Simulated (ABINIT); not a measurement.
**A GW chain in ABINIT: SnS2 (Berndtite-2T)**

How does a plane-wave GW calculation on SnS2 (Berndtite-2T) run from the first input to the gap?

Method: PBE and many-body steps on it, plane waves, in ABINIT 10.8.3.

The database entry behind the starting cell differs from later determinations by our own check (c about 0.5 % short), so it need not match the best structure at ambient conditions.

## (1) The structure

It takes space group P-3m1 (No. 164, trigonal). The conventional cell has a = 3.639 Å, b = 3.639 Å, c = 5.868 Å, α = 90.00°, β = 90.00°, γ = 120.00°. Sn has 6 S at 2.56 Å nearest. S has 3 Sn at 2.56 Å nearest. Farther neighbours and most contacts between anions are not listed.

The cell and positions come from the Crystallography Open Database and are kept as given unless a step says otherwise.

## (2) Ground state

This step: ABINIT 10.8.3; DFT, PBE with spin-orbit coupling, plane waves, norm-conserving pseudopotentials.

The ground-state density comes first.

The input, run.abi:

```
acell 3*1.0 Angstrom
rprim 
  3.639000000016 -0.000000000004 0.000000000000
  -1.819500000005 3.151466444388 0.000000000000
  0.000000000000 0.000000000000 5.868000000000
ntypat 2
znucl 50 16
natom 3
typat 1 2 2
xred 
  0.000000000000 0.000000000000 0.000000000000
  0.333333333333 0.666666666667 0.250000000000
  0.666666666667 0.333333333333 0.750000000000
pp_dirpath "pseudos"
pseudos "Sn.upf, S.upf"
ecut 38
nspinor 2
ngkpt 6 6 4
nshiftk 1
shiftk 0 0 0
kptopt 1
chksymbreak 0
nband 44
occopt 1
tolvrs 1e-10
nstep 60
prtwf 0
optforces 0
optstress 0
indata_prefix "in"
outdata_prefix "out"
tmpdata_prefix "tmp"
```

Command:

```bash
OMP_NUM_THREADS=1 mpirun -n 8 abinit run.abi > log
```

Numbers of over 12 decimals in the logs are rounded to 6 here.

Log:

```text
.Version 10.8.3 of ABINIT. v10.8.2 released Aug 2026.

 Symmetries : space group P-3 m 1 (#164); Bravais hP (primitive hexag.)
================================================================================
 Values of the parameters that define the memory need of the present run
     intxc =       0    ionmov =       0      iscf =       7    lmnmax =      17
     lnmax =      17     mgfft =      64  mpssoang =       5    mqgrid =    3078
     natom =       3  nloc_mem =       1    nspden =       1   nspinor =       2
    nsppol =       1      nsym =      12    n1xccc =    2501    ntypat =       2
    occopt =       1   xclevel =       2
-    mband =          44        mffmem =           1         mkmem =           3
       mpw =        5155          nfft =      102400          nkpt =          24
================================================================================
  Rough estimation (10% accuracy) of disk space for files :
================================================================================

--------------------------------------------------------------------------------
------------- Echo of variables that govern the present computation ------------
--------------------------------------------------------------------------------
 -outvars: echo values of preprocessed input variables --------
            acell      1.8897261259E+00  1.8897261259E+00  1.8897261259E+00 Bohr

      chksymbreak           0
             ecut      3.80000000E+01 Hartree
-          fftalg         312

              ixc     -101130
              kpt      0.00000000E+00  0.00000000E+00  0.00000000E+00
                       1.66666667E-01  0.00000000E+00  0.00000000E+00
                       3.33333333E-01  0.00000000E+00  0.00000000E+00
                       5.00000000E-01  0.00000000E+00  0.00000000E+00
                       1.66666667E-01  1.66666667E-01  0.00000000E+00
                       3.33333333E-01  1.66666667E-01  0.00000000E+00
                       3.33333333E-01  3.33333333E-01  0.00000000E+00
                       0.00000000E+00  0.00000000E+00  2.50000000E-01
                       1.66666667E-01  0.00000000E+00  2.50000000E-01
   [... 13 further rows ...]
                       3.33333333E-01  1.66666667E-01  5.00000000E-01
                       3.33333333E-01  3.33333333E-01  5.00000000E-01
         kptrlatt        6    0    0      0    6    0      0    0    4
          kptrlen      4.12602802E+01
P           mkmem           3
            natom           3
            nband          44
            ngfft          40      40      64
             nkpt          24
          nspinor           2
            nstep          60
             nsym          12
           ntypat           2
              occ      1.000000  1.000000  1.000000  1.000000  1.000000  1.000000
                       1.000000  1.000000  1.000000  1.000000  1.000000  1.000000
                       1.000000  1.000000  1.000000  1.000000  1.000000  1.000000
                       1.000000  1.000000  1.000000  1.000000  1.000000  1.000000
                       1.000000  1.000000  1.000000  1.000000  1.000000  1.000000
                       1.000000  1.000000  1.000000  1.000000  0.000000  0.000000
                       0.000000  0.000000  0.000000  0.000000  0.000000  0.000000
                       0.000000  0.000000
        optforces           0
        optstress           0
            prtwf           0
            rprim      3.6390000000E+00 -4.0000000000E-12  0.0000000000E+00
[...]
spgroup         164

           tolvrs      1.00000000E-10

             xred      0.0000000000E+00  0.0000000000E+00  0.0000000000E+00
[...]
znucl       50.00000   16.00000

================================================================================

 chkinp: Checking input parameters for consistency.

================================================================================
== DATASET  1 ==================================================================
-   mpi_nproc: 8, omp_nthreads: 1 (-1 if OMP is not activated)

--- !DatasetInfo
iteration_state: {dtset: 1, }
dimensions: {natom: 3, nkpt: 24, mband: 44, nsppol: 1, nspinor: 2, nspden: 1, mpw: 5155, }
cutoff_energies: {ecut:  38.0, pawecutdg:  -1.0, }
electrons: {nelect:   3.40000000E+01, charge:   0.00000000E+00, occopt:   1.00000000E+00, tsmear:   1.00000000E-02, }

 Real(R)+Recip(G) space primitive vectors, cartesian coordinates (Bohr,Bohr^-1):
 R(1)=  6.8767134  0.0000000  0.0000000  G(1)=  0.1454183  0.0839573  0.0000000
 R(2)= -3.4383567  5.9554085  0.0000000  G(2)=  0.0000000  0.1679146  0.0000000
 R(3)=  0.0000000  0.0000000 11.0889129  G(3)=  0.0000000  0.0000000  0.0901802
 Unit cell volume ucvol=  4.5413131E+02 bohr^3
 Angles (23,13,12)=  9.00000000E+01  9.00000000E+01  1.20000000E+02 degrees

 getcut: wavevector=  0.0000  0.0000  0.0000  ngfft=  40  40  64
         ecut(hartree)=     38.000   => boxcut(ratio)=   2.07986

--- Pseudopotential description ------------------------------------------------
- Sn Generated using ONCVPSP code by D. R. Hamann
- 50.00000  22.00000  180506                  znucl, zion, pspdat
12 -101130 2 -1 1668                          pspcod,pspxc,lmax,lloc,mmax
     nproj     2     4     3     0
     spin-orbit psp
        nprojso     4     4     0
  pspatm : epsatm=   27.32337284
         --- l  ekb(1:nproj) -->
[...]
1    4.026533   -0.265618   -0.003545    0.000274
             2   -2.337209   -0.597339   -0.000037
  spin-orbit 1    0.545900   -0.136511    0.026545   -0.002101
  spin-orbit 2    0.062527    0.018109   -0.000638   -0.000024
 pspatm: atomic psp has been read  and splines computed

- S Generated using ONCVPSP code by D. R. Hamann
- 16.00000   6.00000  180416                  znucl, zion, pspdat
12 -101130 2 -1 1146                          pspcod,pspxc,lmax,lloc,mmax
     nproj     2     3     2     0
     spin-orbit psp
        nprojso     3     3     0
  pspatm : epsatm=    9.02154350
         --- l  ekb(1:nproj) -->
[...]
1    3.228904    0.888476    0.000329
[...]
spin-orbit 1    0.096764   -0.027776    0.009511
  spin-orbit 2    0.001615    0.000361   -0.000189
 pspatm: atomic psp has been read  and splines computed

   1.54245963E+03                                ecore*ucvol(ha*bohr**3)
--------------------------------------------------------------------------------

_setup2: Arith. and geom. avg. npw (full set) are    5081.979    5081.955

================================================================================

--- !BeginCycle
iteration_state: {dtset: 1, }
solver: {iscf: 7, nstep: 60, nline: 4, wfoptalg: 0, }
tolerances: {tolvrs: 1.00E-10, }

     iter   Etot(hartree)      deltaE(h)  residm     vres2
 ETOT  1  -243.06784250097    -2.431E+02 3.637E-01 3.364E+02
 ETOT  2  -243.63685471152    -5.690E-01 2.120E-02 7.995E+01
 ETOT  3  -243.64474546782    -7.891E-03 2.394E-03 1.773E+00
 ETOT  4  -243.64483718476    -9.172E-05 3.823E-04 1.196E-01
 ETOT  5  -243.64484551381    -8.329E-06 3.970E-04 2.692E-02
 ETOT  6  -243.64485160524    -6.091E-06 2.795E-04 3.188E-03
 ETOT  7  -243.64485180423    -1.990E-07 2.656E-04 6.383E-05
 ETOT  8  -243.64485180578    -1.549E-09 2.014E-04 3.547E-05
 ETOT  9  -243.64485180774    -1.963E-09 1.675E-04 1.510E-07
 ETOT 10  -243.64485180777    -3.001E-11 1.438E-04 5.368E-09
 ETOT 11  -243.64485180775     2.277E-11 8.918E-05 1.770E-10
 ETOT 12  -243.64485180776    -1.324E-11 1.040E-04 5.357E-12

 At SCF step   12       vres2   =  5.36E-12 < tolvrs=  1.00E-10 =>converged.

--- !ResultsGS
iteration_state: {dtset: 1, }
comment   : Summary of ground state results
lattice_vectors:
- [  6.8767134,  -0.0000000,   0.0000000, ]
- [ -3.4383567,   5.9554085,   0.0000000, ]
- [  0.0000000,   0.0000000,  11.0889129, ]
lattice_lengths: [   6.87671,    6.87671,   11.08891, ]
lattice_angles: [ 90.000,  90.000, 120.000, ] # degrees, (23, 13, 12)
lattice_volume:   4.5413131E+02
convergence: {deltae: -1.324E-11, res2:  5.357E-12, residm:  1.040E-04, diffor:  0.000E+00, }
etotal    :  -2.43644852E+02
entropy   :   0.00000000E+00
fermie    :   1.79076928E-01
cartesian_stress_tensor: null
pressure_GPa: null
xred      :
- [  0.0000E+00,   0.0000E+00,   0.0000E+00, Sn]
- [  3.3333E-01,   6.6667E-01,   2.5000E-01,  S]
- [  6.6667E-01,   3.3333E-01,   7.5000E-01,  S]
cartesian_forces: null
force_length_stats: {min: null, max: null, mean: null, }

 Integrated electronic density in atomic spheres:
 ------------------------------------------------
 Atom  Sphere_radius  Integrated_density
[...]
2        2.00000          3.88012595
    3        2.00000          3.88012595
================================================================================

 ----iterations are completed or convergence reached----

 Mean square residual over all n,k,spin=   17.299E-08; max=  10.396E-05
 reduced coordinates (array xred) for    3 atoms
       0.000000000000      0.000000000000      0.000000000000
       0.333333333333      0.666666666667      0.250000000000
       0.666666666667      0.333333333333      0.750000000000
 rms dE/dt=  0.0000E+00; max dE/dt=  0.0000E+00; dE/dt below (all hartree)
    1       0.000000000000      0.000000000000      0.000000000000
    2       0.000000000000      0.000000000000      0.000000000000
    3       0.000000000000      0.000000000000      0.000000000000

 cartesian coordinates (angstrom) at end:
    1      0.000000     0.000000     0.000000
    2      2e-12     2.100978     1.467000
    3      1.819500     1.050489     4.401000
 length scales=  1.889726125908  1.889726125908  1.889726125908 bohr
              =  1.000000000000  1.000000000000  1.000000000000 angstroms
 prteigrs : about to open file out_EIG
 Fermi (or HOMO) energy (hartree) =   0.17908   Average Vxc (hartree)=  -0.36263
 Eigenvalues (hartree) for nkpt=  24  k points:
 kpt#   1, nband= 44, wtk=  0.00694, kpt=  0.0000  0.0000  0.0000 (reduced coord)
  -4.55793   -4.55793   -3.12657   -3.12657   -2.84855   -2.84855   -2.84840   -2.84840
  -0.61384   -0.61384   -0.61265   -0.61265   -0.57660   -0.57660   -0.57479   -0.57479
  -0.57456   -0.57456   -0.33137   -0.33137   -0.25462   -0.25462   -0.02955   -0.02955
   0.15140    0.15140    0.15721    0.15721    0.16383    0.16383    0.16548    0.16548
   0.17908    0.17908    0.25133    0.25133    0.31191    0.31191    0.37147    0.37147
   0.38574    0.38574    0.50577    0.50577
 prteigrs : prtvol=0 or 1, do not print more k-points.

--- !EnergyTerms
iteration_state     : {dtset: 1, }
comment             : Components of total free energy in Hartree
kinetic             :  8.49367885006515E+01
hartree             :  1.00339399394730E+02
xc                  : -3.34138168526338E+01
Ewald energy        : -1.11605022302957E+02
psp_core            :  3.39650577671493E+00
local_psp           : -2.84235728710039E+02
non_local_psp       : -3.06297761422553E+00
total_energy        : -2.43644851807759E+02
total_energy_eV     : -6.62991416938574E+03
band_energy         : -3.27449663931870E+01

== END DATASET(S) ==============================================================
================================================================================

 -outvars: echo values of variables after computation  --------
           etotal     -2.4364485181E+02
            nband          44
             nkpt          24
          spgroup         164
 [... the other variables as echoed above ...]

 Calculation completed.
```

Wall time 51 s (8 MPI ranks of AMD EPYC 9B45 (Zen 5), shared host); peak memory 0.92 GiB; 6.7 min of CPU time.

This step gave:

- total energy: -6629.9142 eV
- gap: 1.459 eV
- k of the valence top: 0, 0, 0
- k of the conduction bottom: 0.5, 0, 0.25
- least direct gap: 1.949 eV

The gap is indirect, with the least direct gap 0.49 eV higher.

(Continued in part 2 of 3.)

[Paths, hosts, dates, memory and timing lines, banners, echoed tables and standing remarks are left out of the program output.]

[Logs are printed without paths, hosts, clocks, repeated set-up lines and the standing remarks that a program may print on its own settings, such as how far it seeks lower states.]

[Runs of the session that timed out or met a known fault of the program may be left out.]

[Hosts, paths, dates, database ids (printed as entryN), source tags and the programs' standing remarks are cut or masked in the printed files.]

[G0W0 gaps are taken among the corrected bands and points alone; a level outside them can change the order at an edge.]

[Where the unnamed code stands beside ABINIT at settings called matched, ABINIT's density can come from a denser mesh and the files from another edition; pairs whose starting gaps differed by over 0.03 eV were left out, so agreement reads better than it is.]
